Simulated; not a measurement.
## K2RbCoF6 (Fm-3m): converging the G0W0 gap

Aim: see how the G0W0 gap of K2RbCoF6 (Fm-3m) on PBE moves with empty bands and screening cutoff, and what each rung costs.

Method: G0W0 on PBE, plane waves, PAW; PAW set soft_1.

In doubt: one-shot GW on d or f shells is unsure, so the values of those runs are not to be relied on.

### Step 1. Set-up

The structure is cubic, space group Fm-3m (No. 225). Conventional cell: a = 8.955 Å, b = 8.955 Å, c = 8.955 Å, α = 90.00°, β = 90.00°, γ = 90.00°. Nearest to K lie 12 F at 3.19 Å. Rb has 6 F at 2.61 Å nearest. Co has 6 F at 1.87 Å nearest. Nearest to F lie 1 Co at 1.87 Å and 1 Rb at 2.61 Å and 4 K at 3.19 Å. Farther neighbours and most contacts between anions are not listed.

The cell and positions are those that the Materials Project relaxed with its own functionals (PBE, PBE+U or r2SCAN), kept fixed.

### Step 2. 161 empty bands, screening to 54 eV

Now the one-shot GW correction: screening in the RPA, then the self-energy of the levels asked for. This step takes PAW set soft_1 files.

File input.yaml:

```yaml
crystal:
  lattice:
    - [0.0, 4.4773684629, 4.4773684629]
    - [4.4773684629, 0.0, 4.4773684629]
    - [4.4773684629, 4.4773684629, 0.0]
  atoms:
    - { symbol: K, position: [0.75, 0.75, 0.75] }
    - { symbol: K, position: [0.25, 0.25, 0.25] }
    - { symbol: Rb, position: [0.5, 0.5, 0.5] }
    - { symbol: Co, position: [0.0, 0.0, 0.0] }
    - { symbol: F, position: [0.791258, 0.208742, 0.208742] }
    - { symbol: F, position: [0.208742, 0.208742, 0.791258] }
    - { symbol: F, position: [0.208742, 0.791258, 0.791258] }
    - { symbol: F, position: [0.208742, 0.791258, 0.208742] }
    - { symbol: F, position: [0.791258, 0.208742, 0.791258] }
    - { symbol: F, position: [0.791258, 0.791258, 0.208742] }
kpoints:
  mp_grid: { grid: [4, 4, 4] }
hamiltonian:
  xc: pbe
  pseudopotentials: { kind: paw, paw: { folder: soft_1 } }
scf:
  occupations: { method: fixed }
gw:
  n_empty_bands: 161
  ecut_chi: 54
  qp_bands: [v3, c3]
  qp_kpoints: band_edges
  screening: { model: contour_deformation }
```

On the command line:

```bash
dft run input.yaml --threads 2 --pin off --max-ram 92160MiB --backend cuda --events-out ev --progress --plain --runs-dir out --devices 1 --max-vram 13GiB
```

Numbers of over 12 decimals in the logs are rounded to 6 here.

The log of the run:

```text
GPUs: using 1 of 1 available (devices: 1).
Engine: dft, x86_64-unknown-linux-gnu
Pseudopotentials: kind: paw
Pseudopotential: K, paw, valence charge 9, recommended cutoff 420 eV (normal), soft_1/K.paw
Pseudopotential: Rb, paw, valence charge 9, recommended cutoff 420 eV (normal), soft_1/Rb.paw
Pseudopotential: Co, paw, valence charge 17, recommended cutoff 420 eV (normal), soft_1/Co.paw
Pseudopotential: F, paw, valence charge 7, recommended cutoff 420 eV (normal), soft_1/F.paw
Functional definition: PBE
  parameter kappa = 0.804
  parameter beta = 0.066725
  exchange = pbe_x(kappa = kappa, mu = beta*pi^2/3)
  correlation = pbe_c(beta = beta)
device memory: the entry about to start is reckoned to put 2.6 GiB on a device that reports 49.5 GiB free (of which the cap on the GPU budget leaves the run 13.0 GiB)
GPU FFT provider: cuFFT
GPU libraries: cuBLAS 13.8.2, cuFFT 12.4.0, cuSOLVER 12.3.4
Crystal: 10 atoms, lattice volume = 179.514 Å³
Basis set: ecut = 420 eV, 3479 PW (Γ)
Bands: 53, of which v1, the nominal top of the filled ones, is band 43 counted from 1 (42 counted from 0)
Symmetry: 48 space group operations
Space group: Fm-3m (ITA 225), of the structure as read, at distance tolerance 5.6e-5 Å
k-points: 8 of 64
Non-local potential: K, projectors of the file, l = 0: 3, l = 1: 2, l = 2: 2
Non-local potential: Rb, projectors of the file, l = 0: 3, l = 1: 2, l = 2: 2
Non-local potential: Co, projectors of the file, l = 0: 3, l = 1: 2, l = 2: 3, l = 3: 1
Non-local potential: F, projectors of the file, l = 0: 2, l = 1: 2, l = 2: 1
PAW form: soft (Blöchl's): semilocal exchange-correlation on the pseudo side does not see the compensation charge
PAW one-centre angular grid: K, 110 points (default); XC on 64 Gauss nodes
PAW one-centre angular grid: Rb, 110 points (default); XC on 64 Gauss nodes
PAW one-centre angular grid: Co, 590 points (default); XC on 64 Gauss nodes
PAW one-centre angular grid: F, 110 points (default); XC on 64 Gauss nodes
Initial density: superposition of atomic densities (chi_scale 0.1, normalization cell, long waves kept (reshape's long-wave potential 0.03 eV rms))
Initial wavefunctions: pseudopotential atomic-orbital guess
GPU buffer pool allocated for 91125 grid points (all kernels)
GPU transforms: local potential and band sums: pruned to the plane-wave sphere, on 45×45×45
Functional: x = pbe(κ = 0.804, μ = 0.219515), c = pbe(β = 0.066725)
SCF iter   1: F=—  HF=-16349.549828 eV  |F-HF|=—  |Δ(HF+E_count)|=         —  Δρ=3.15e-1  dr2=1.40e2  ethr=3.10e-3  ⟨swp⟩=4.2  Hψ=1392  notcnv=0  defer=60
preconditioner: auto → Resta (q_TF=auto, 2.413 Å⁻¹)  ε∞=4.2  [insulator: Δε(μ)=0.021 eV  Ē_g=13.103 eV  n_scr=50 (ndim 8)  ℏωp=23.5 eV  f_vac=0.031  ε∞_Penn≈4.2]
SCF iter   2: F=—  HF=-16371.115462 eV  |F-HF|=—  |Δ(HF+E_count)|=    2.16e1  Δρ=5.67e-1  dr2=5.69e2  ethr=3.10e-3  ⟨swp⟩=5.4  Hψ=1501  notcnv=0  defer=39  recentre
SCF iter   3: F=—  HF=-16329.258526 eV  |F-HF|=—  |Δ(HF+E_count)|=    4.19e1  Δρ=8.94e-2  dr2=1.31e1  ethr=3.10e-3  ⟨swp⟩=3.0  Hψ=1232  notcnv=0  defer=58
SCF iter   4: F=—  HF=-16327.196697 eV  |F-HF|=—  |Δ(HF+E_count)|=    2.06e0  Δρ=3.28e-2  dr2=1.59e0  ethr=3.10e-3  ⟨swp⟩=2.0  Hψ=742  notcnv=0  defer=63
SCF iter   5: F=—  HF=-16326.830143 eV  |F-HF|=—  |Δ(HF+E_count)|=   3.67e-1  Δρ=1.53e-2  dr2=3.22e-1  ethr=1.85e-3  ⟨swp⟩=2.0  Hψ=816  notcnv=0  defer=64
SCF iter   6: F=—  HF=-16326.825969 eV  |F-HF|=—  |Δ(HF+E_count)|=   4.17e-3  Δρ=5.41e-3  dr2=6.07e-2  ethr=3.74e-4  ⟨swp⟩=2.0  Hψ=528  notcnv=0  defer=64
SCF iter   7: F=—  HF=-16326.826992 eV  |F-HF|=—  |Δ(HF+E_count)|=   1.02e-3  Δρ=3.23e-3  dr2=1.99e-2  ethr=7.06e-5  ⟨swp⟩=2.0  Hψ=406  notcnv=0  defer=64
SCF iter   8: F=—  HF=-16326.824116 eV  |F-HF|=—  |Δ(HF+E_count)|=   2.88e-3  Δρ=1.04e-3  dr2=3.27e-3  ethr=2.32e-5  ⟨swp⟩=2.0  Hψ=430  notcnv=0  defer=64
SCF iter   9: F=—  HF=-16326.823209 eV  |F-HF|=—  |Δ(HF+E_count)|=   9.07e-4  Δρ=3.22e-4  dr2=4.23e-4  ethr=3.80e-6  ⟨swp⟩=2.0  Hψ=574  notcnv=0  defer=64
SCF iter  10: F=—  HF=-16326.823109 eV  |F-HF|=—  |Δ(HF+E_count)|=   1.00e-4  Δρ=1.09e-4  dr2=2.48e-5  ethr=4.92e-7  ⟨swp⟩=2.0  Hψ=537  notcnv=0  defer=64
SCF iter  11: F=—  HF=-16326.823113 eV  |F-HF|=—  |Δ(HF+E_count)|=   3.89e-6  Δρ=3.94e-5  dr2=2.16e-6  ethr=2.89e-8  ⟨swp⟩=2.1  Hψ=579  notcnv=0  defer=53
SCF iter  12: F=—  HF=-16326.823113 eV  |F-HF|=—  |Δ(HF+E_count)|=   3.41e-7  Δρ=3.21e-5  dr2=1.36e-6  ethr=2.51e-9  ⟨swp⟩=2.0  Hψ=734  notcnv=0  defer=60
SCF iter  13: F=—  HF=-16326.823113 eV  |F-HF|=—  |Δ(HF+E_count)|=   1.32e-7  Δρ=8.66e-6  dr2=1.15e-7  ethr=1.58e-9  ⟨swp⟩=2.0  Hψ=414  notcnv=0  defer=60
SCF iter  14: F=-16326.823113 eV  HF=-16326.823113 eV  |F-HF|=3.94e-9  |Δ(HF+E_count)|=   5.72e-9  Δρ=1.83e-6  dr2=5.31e-9  ethr=1.16e-10  ⟨swp⟩=10.1  Hψ=1680  notcnv=0
SCF 1 converged in 14 iterations: F = -16326.823113 eV  dr2 = 5.31e-9
  greatest PAW one-centre occupation: 1.000 electrons in one spin orbital (limit 2), on the Co atom at site 3 (counted from 0), in its partial waves of l = 0
device memory: the entry about to start is reckoned to put 3.2 GiB on a device that reports 48.3 GiB free (of which the cap on the GPU budget leaves the run 13.0 GiB)
NSCF: frozen V_eff on 8 k-points
[...]
E_kinetic    = 2163.976573
  E_local      = -11190.976395  (includes V_loc(G=0)·N_el)
  E_nonlocal   = 1167.943444
  E_hartree    = 4562.586829
  E_xc         = -950.080038
  E_vxc        = -1172.156688  (∫ρ·V_xc dr)
  E_paw        = -6982.543927  (= ΣΔE_a)
  E_vpaw       = -1080.704406  (= ΣTr[D̂ρ^β])
  E_aug_tail   = 0.004105  (compensation charges beyond the density's cutoff)
  E_ewald      = -5097.733704
  E_smearing   = -0.000000  (= −TS)
  E_closure    = -0.000000  (closes the sum)
  Σ components = -16326.823113   (vs F -16326.823113, Δ=0.00e0)
--- Band table (eV; the first three rows and the last of 8) ---
  k-point 0: bands = [... 39 lower, 1.3329, 3.7904, 3.7904, 3.7904, 5.5012, 5.5012, 7.4956, 10.4742, ... 6 higher]
  k-point 1: bands = [... 39 lower, 1.3020, 3.8071, 3.8173, 3.8173, 5.5787, 5.5787, 8.0725, 10.7051, ... 6 higher]
  k-point 2: bands = [... 39 lower, 1.2675, 3.8236, 3.8431, 3.8431, 5.6542, 5.6542, 9.2913, 9.5112, ... 6 higher]
  k-point 7: bands = [... 39 lower, 1.2486, 3.8258, 3.8258, 3.8769, 5.4594, 5.6063, 9.8817, 9.8817, ... 6 higher]
--- G₀W₀: contour deformation, 7 samples at zero and on the imaginary axis and 3 off it, 64 q-points, 161 empty bands' worth ---
  eigenvalues of the whole cell's RPA ε∞ on this k-mesh (on a slab, of 1 + 4πα/V) = 2.1684, 2.1684, 2.1684; static W/v taken at q = 0 is 0.461164
  bands read: the sum over 204 bands ends inside a degenerate multiplet in 2 slots, whose members it reads at an even weight; the widest, k=1: bands 204 to 205 (counted from 1) at 1/2 each
  gw.qp_kpoints: band_edges: 8 of 8 stored k-points solved, in 1 pass; an edge of the gap read off the rows below is read off those points alone
  `?` marks the rows in doubt; gw_qp.tsv's column doubts and the gw_qp event give each row's grounds
    ik  band        ε_KS         Σx   Σc(E_QP)       V_xc       Z   E_QP_lin       E_QP  E_QP is
     0    41      3.7904   -41.8832     7.6942   -32.7007  0.7196     2.2264     2.3022  root
     0    42      3.7904   -41.8832     7.6942   -32.7007  0.7196     2.2264     2.3022  root
     0    43      3.7904   -41.8832     7.6942   -32.7007  0.7196     2.2264     2.3022  root
     0    44      5.5012   -23.7903    -5.5587   -32.3806  0.7377     8.7324     8.5327  root ?
     0    45      5.5012   -23.7903    -5.5587   -32.3806  0.7377     8.7324     8.5327  root ?
     0    46      7.4956    -4.6822    -3.0269    -8.6770  0.8768     8.4715     8.4635  root
     1    41      3.8071   -41.9459     7.6946   -32.7628  0.7199     2.2433     2.3185  root
     1    42      3.8173   -42.0028     7.6992   -32.8129  0.7200     2.2522     2.3266  root
     1    43      3.8173   -42.0028     7.6992   -32.8129  0.7200     2.2522     2.3266  root
     1    44      5.5787   -24.0143    -5.5240   -32.5588  0.7363     8.8003     8.5992  root ?
     1    45      5.5787   -24.0143    -5.5240   -32.5588  0.7363     8.8003     8.5992  root ?
     1    46      8.0725    -5.2527    -2.9812    -9.2664  0.8722     9.1147     9.1050  root
     2    41      3.8236   -42.0088     7.6941   -32.8243  0.7201     2.2597     2.3332  root
     2    42      3.8431   -42.1152     7.7018   -32.9182  0.7204     2.2768     2.3478  root
     2    43      3.8431   -42.1152     7.7018   -32.9182  0.7204     2.2768     2.3478  root
     2    44      5.6542   -24.2248    -5.4971   -32.7332  0.7349     8.8683     8.6655  root ?
     2    45      5.6542   -24.2248    -5.4971   -32.7332  0.7349     8.8683     8.6655  root ?
     2    46      9.2913    -6.0776    -2.9434   -10.1970  0.8617    10.4826    10.4674  root
     3    41      3.7766   -41.8158     7.6902   -32.6389  0.7193     2.2149     2.2898  root
     3    42      3.8393   -42.0924     7.6989   -32.8992  0.7204     2.2735     2.3449  root
     3    43      3.8393   -42.0924     7.6989   -32.8992  0.7204     2.2735     2.3449  root
     3    44      5.5057   -23.8341    -5.5639   -32.4321  0.7374     8.7403     8.5398  root ?
     3    45      5.5821   -23.8911    -5.5041   -32.4010  0.7371     8.7863     8.5880  root ?
     3    46      8.2575    -5.4736    -2.9872    -9.5270  0.8698     9.3345     9.3237  root
     4    41      3.8000   -41.9146     7.6949   -32.7327  0.7197     2.2375     2.3130  root
     4    42      3.8542   -42.1467     7.6978   -32.9526  0.7206     2.2886     2.3580  root
     4    43      3.8603   -42.1796     7.7002   -32.9818  0.7207     2.2939     2.3626  root
     4    44      5.5478   -23.7896    -5.5124   -32.3075  0.7379     8.7502     8.5533  root ?
     4    45      5.5825   -24.0489    -5.5289   -32.6005  0.7361     8.8069     8.6051  root ?
     4    46      9.2650    -5.9439    -2.9747   -10.1063  0.8632    10.4679    10.4527  root
     5    41      3.8260   -42.0248     7.6959   -32.8380  0.7201     2.2620     2.3351  root
     5    42      3.8364   -42.0763     7.6987   -32.8841  0.7203     2.2710     2.3429  root
     5    43      3.8392   -42.0957     7.7008   -32.9006  0.7203     2.2735     2.3449  root
     5    44      5.5373   -23.8222    -5.5331   -32.3727  0.7376     8.7533     8.5547  root ?
     5    45      5.6542   -24.2237    -5.4975   -32.7325  0.7349     8.8684     8.6655  root ?
     5    46      8.8722    -5.8040    -2.9735    -9.9128  0.8658    10.0204    10.0076  root
     6    41      3.7628   -41.7482     7.6851   -32.5770  0.7190     2.2036     2.2768  root ?
     6    42      3.8769   -42.2403     7.6989   -33.0420  0.7209     2.3106     2.3774  root
     6    43      3.8769   -42.2403     7.6989   -33.0420  0.7209     2.3106     2.3774  root
     6    44      5.4426   -23.3878    -5.5458   -31.9392  0.7405     8.6407     8.4482  root ?
     6    45      5.5098   -23.8713    -5.5687   -32.4763  0.7371     8.7473     8.5461  root ?
     6    46      9.5670    -5.9803    -2.9110   -10.1704  0.8633    10.8635    10.8460  root
     7    41      3.8258   -42.0254     7.6972   -32.8375  0.7201     2.2621     2.3352  root
     7    42      3.8258   -42.0254     7.6972   -32.8375  0.7201     2.2621     2.3352  root
     7    43      3.8769   -42.2403     7.6990   -33.0419  0.7209     2.3105     2.3774  root
     7    44      5.4594   -23.5086    -5.5510   -32.0728  0.7397     8.6673     8.4727  root ?
     7    45      5.6063   -24.1071    -5.5211   -32.6481  0.7356     8.8284     8.6261  root ?
     7    46      9.8817    -6.2024    -2.9109   -10.4484  0.8611    11.2370    11.2169  root
[key lines of the parts left out:]
SCF converged after 14 iterations
Free energy (F): -16326.823113 eV
Fermi energy:    3.876869 eV
```

Run time: 11 s. Hardware: 1 × NVIDIA H100 80GB HBM3 (shared by 6 runs) with 2 threads of AMD EPYC 7R13 (Zen 3), shared host; peak memory 1.3 GiB.

Reading the cycles: dr2 is the Hartree energy of the density residual (eV), the measure of convergence; HF is the Harris–Foulkes estimate of the energy, which meets the free energy F at convergence.

Numbers from this step:

- bands summed: 204
- RPA ε∞ on this mesh (eigenvalues): 2.168, 2.168, 2.168
- plane waves in the screening matrix: 169
- q-points in the mesh: 64
- G0W0 gap on the mesh: 6.071 eV
- k of the valence top: 0, -0.5, -0.5
- k of the conduction bottom: 0, -0.5, -0.5
- starting gap on the mesh: 1.566 eV
- Z at the valence top: 0.7209
- Z at the conduction bottom: 0.7405
- least direct G0W0 gap on the computed points: 6.071 eV

The gap on the mesh goes from 1.57 eV to 6.07 eV, a correction of +4.51 eV. The program marks an edge row as in doubt. Between the two edge states, bare exchange in place of the xc potential would open the gap by 17.75 eV, and correlation takes back 13.24 eV.

### Step 3. 457 empty bands, screening to 108 eV

Another rung: the empty bands reach about as high as the screening cutoff, so the two stay in balance.

Edit input.yaml of step 2 so:

```diff
@@ -24,4 +24,4 @@
 gw:
-  n_empty_bands: 161
-  ecut_chi: 54
+  n_empty_bands: 457
+  ecut_chi: 108
   qp_bands: [v3, c3]
```

The log of the run:

```text
GPUs: using 1 of 1 available (devices: 1).
[...]
GPU FFT provider: cuFFT
GPU libraries: cuBLAS 13.8.2, cuFFT 12.4.0, cuSOLVER 12.3.4
Crystal: 10 atoms, lattice volume = 179.514 Å³
Basis set: ecut = 420 eV, 3479 PW (Γ)
Bands: 53, of which v1, the nominal top of the filled ones, is band 43 counted from 1 (42 counted from 0)
Symmetry: 48 space group operations
[...]
k-points: 8 of 64
[...]
GPU buffer pool allocated for 91125 grid points (all kernels)
[...]
SCF iter   1: F=—  HF=-16349.549828 eV  |F-HF|=—  |Δ(HF+E_count)|=         —  Δρ=3.15e-1  dr2=1.40e2  ethr=3.10e-3  ⟨swp⟩=4.2  Hψ=1392  notcnv=0  defer=60
[...]
SCF iter  14: F=-16326.823113 eV  HF=-16326.823113 eV  |F-HF|=3.94e-9  |Δ(HF+E_count)|=   5.72e-9  Δρ=1.83e-6  dr2=5.31e-9  ethr=1.16e-10  ⟨swp⟩=10.1  Hψ=1680  notcnv=0
SCF 1 converged in 14 iterations: F = -16326.823113 eV  dr2 = 5.31e-9
[...]
NSCF: frozen V_eff on 8 k-points
[...]
G₀W₀ screening: q 1/8
[... further progress lines ...]
[...]
SCF converged after 14 iterations
Free energy (F): -16326.823113 eV
[...]
Internal energy: -16326.823113 eV  (E = F + TS)
E sigma→0 (E₀):  -16326.823113 eV
Fermi energy:    3.876869 eV
[...]
--- Band table (eV; the first three rows and the last of 8) ---
  k-point 0: bands = [... 39 lower, 1.3329, 3.7904, 3.7904, 3.7904, 5.5012, 5.5012, 7.4956, 10.4742, ... 6 higher]
  k-point 1: bands = [... 39 lower, 1.3020, 3.8071, 3.8173, 3.8173, 5.5787, 5.5787, 8.0725, 10.7051, ... 6 higher]
[...]
0    45      5.5012   -23.7903    -6.0307   -32.3806  0.7286     8.1853     8.0608  root ?
     0    46      7.4956    -4.6822    -3.0895    -8.6770  0.8758     8.4078     8.4009  root
     1    41      3.8071   -41.9459     8.0821   -32.7628  0.7054     2.6618     2.7061  root
     1    42      3.8173   -42.0028     8.0877   -32.8129  0.7055     2.6714     2.7151  root
     1    43      3.8173   -42.0028     8.0877   -32.8129  0.7055     2.6714     2.7151  root
     1    44      5.5787   -24.0143    -5.9897   -32.5588  0.7272     8.2598     8.1335  root ?
     1    45      5.5787   -24.0143    -5.9897   -32.5588  0.7272     8.2598     8.1335  root ?
     1    46      8.0725    -5.2527    -3.0476    -9.2664  0.8708     9.0468     9.0386  root
[...]
2    44      5.6542   -24.2248    -5.9570   -32.7332  0.7258     8.3337     8.2056  root ?
     2    45      5.6542   -24.2248    -5.9570   -32.7332  0.7258     8.3337     8.2056  root ?
[...]
3    44      5.5057   -23.8341    -6.0361   -32.4321  0.7283     8.1927     8.0676  root ?
     3    45      5.5821   -23.8911    -5.9677   -32.4010  0.7280     8.2490     8.1244  root ?
[...]
6    44      5.4426   -23.3878    -6.0185   -31.9392  0.7314     8.0948     7.9754  root ?
     6    45      5.5098   -23.8713    -6.0411   -32.4763  0.7280     8.1993     8.0737  root ?
[...]
7    41      3.8258   -42.0254     8.0872   -32.8375  0.7057     2.6821     2.7252  root
     7    42      3.8258   -42.0254     8.0872   -32.8375  0.7057     2.6821     2.7252  root
     7    43      3.8769   -42.2403     8.0956   -33.0419  0.7067     2.7333     2.7740  root
     7    44      5.4594   -23.5086    -6.0237   -32.0728  0.7306     8.1209     7.9999  root ?
     7    45      5.6063   -24.1071    -5.9853   -32.6481  0.7265     8.2892     8.1619  root ?
     7    46      9.8817    -6.2024    -2.9876   -10.4484  0.8588    11.1568    11.1402  root
```

Run time: 23 s. Hardware: 1 × NVIDIA H100 80GB HBM3 (shared by 6 runs) with 2 threads; peak memory 1.8 GiB; 25 s of CPU time.

This step gave:

```
bands summed                                 : 500
RPA ε∞ on this mesh (eigenvalues)            : 2.169, 2.169, 2.169
plane waves in the screening matrix          : 459
q-points in the mesh                         : 64
G0W0 gap on the mesh                         : 5.201 eV
k of the valence top                         : 0, -0.5, -0.5
k of the conduction bottom                   : 0, -0.5, -0.5
starting gap on the mesh                     : 1.566 eV
Z at the valence top                         : 0.7067
Z at the conduction bottom                   : 0.7314
least direct G0W0 gap on the computed points : 5.201 eV
```

Against the run with 4×4×4 mesh, 161 empty bands, screening to 54 eV, PAW set soft_1 files, the gap moves by −0.87 eV.

### Step 4. 984 empty bands, screening to 180 eV

Edit input.yaml of step 3 so:

```diff
@@ -24,4 +24,4 @@
 gw:
-  n_empty_bands: 457
-  ecut_chi: 108
+  n_empty_bands: 984
+  ecut_chi: 180.0
   qp_bands: [v3, c3]
```

The log of the run:

```text
GPUs: using 1 of 1 available (devices: 1).
[...]
GPU FFT provider: cuFFT
GPU libraries: cuBLAS 13.8.2, cuFFT 12.4.0, cuSOLVER 12.3.4
Crystal: 10 atoms, lattice volume = 179.514 Å³
Basis set: ecut = 420 eV, 3479 PW (Γ)
Bands: 53, of which v1, the nominal top of the filled ones, is band 43 counted from 1 (42 counted from 0)
Symmetry: 48 space group operations
[...]
k-points: 8 of 64
[...]
1    42      3.8173   -42.0028     8.0933   -32.8129  0.6931     2.6645     2.7208  root
[...]
7    43      3.8769   -42.2403     8.0958   -33.0419  0.6946     2.7221     2.7742  root
     7    44      5.4594   -23.5086    -6.2660   -32.0728  0.7234     7.8448     7.7576  root
     7    45      5.6063   -24.1071    -6.2333   -32.6481  0.7196     8.0060     7.9139  root
     7    46      9.8817    -6.2024    -3.0434   -10.4484  0.8581    11.0972    11.0844  root
[key lines of the parts left out:]
SCF converged after 14 iterations
Free energy (F): -16326.823113 eV
Fermi energy:    3.876869 eV
```

Run time: 49 s. Hardware: 1 × NVIDIA H100 80GB HBM3 (shared by 6 runs) with 2 threads; peak memory 3.4 GiB.

Numbers from this step:

```
bands summed                                 : 1027
RPA ε∞ on this mesh (eigenvalues)            : 2.159, 2.159, 2.159
plane waves in the screening matrix          : 941
G0W0 gap on the mesh                         : 4.960 eV
k of the valence top                         : 0, -0.5, -0.5
k of the conduction bottom                   : 0, -0.5, -0.5
starting gap on the mesh                     : 1.566 eV
least direct G0W0 gap on the computed points : 4.960 eV
```

Against the run with 4×4×4 mesh, 457 empty bands, screening to 108 eV, PAW set soft_1 files, the gap moves by −0.24 eV.

(Continued in part 2 of 2.)

[Paths, hosts, dates, memory and timing lines, banners, echoed tables and standing remarks are left out of the program output.]

[Logs are printed without paths, hosts, clocks, repeated set-up lines and the standing remarks that a program may print on its own settings, such as how far it seeks lower states.]

[Runs of the session that timed out or met a known fault of the program may be left out.]

[Cells called generated may have been cut or substituted from an entry of the Crystallography Open Database or the Materials Project.]

[Hosts, paths, dates, database ids (printed as entryN), source tags and the programs' standing remarks are cut or masked in the printed files.]
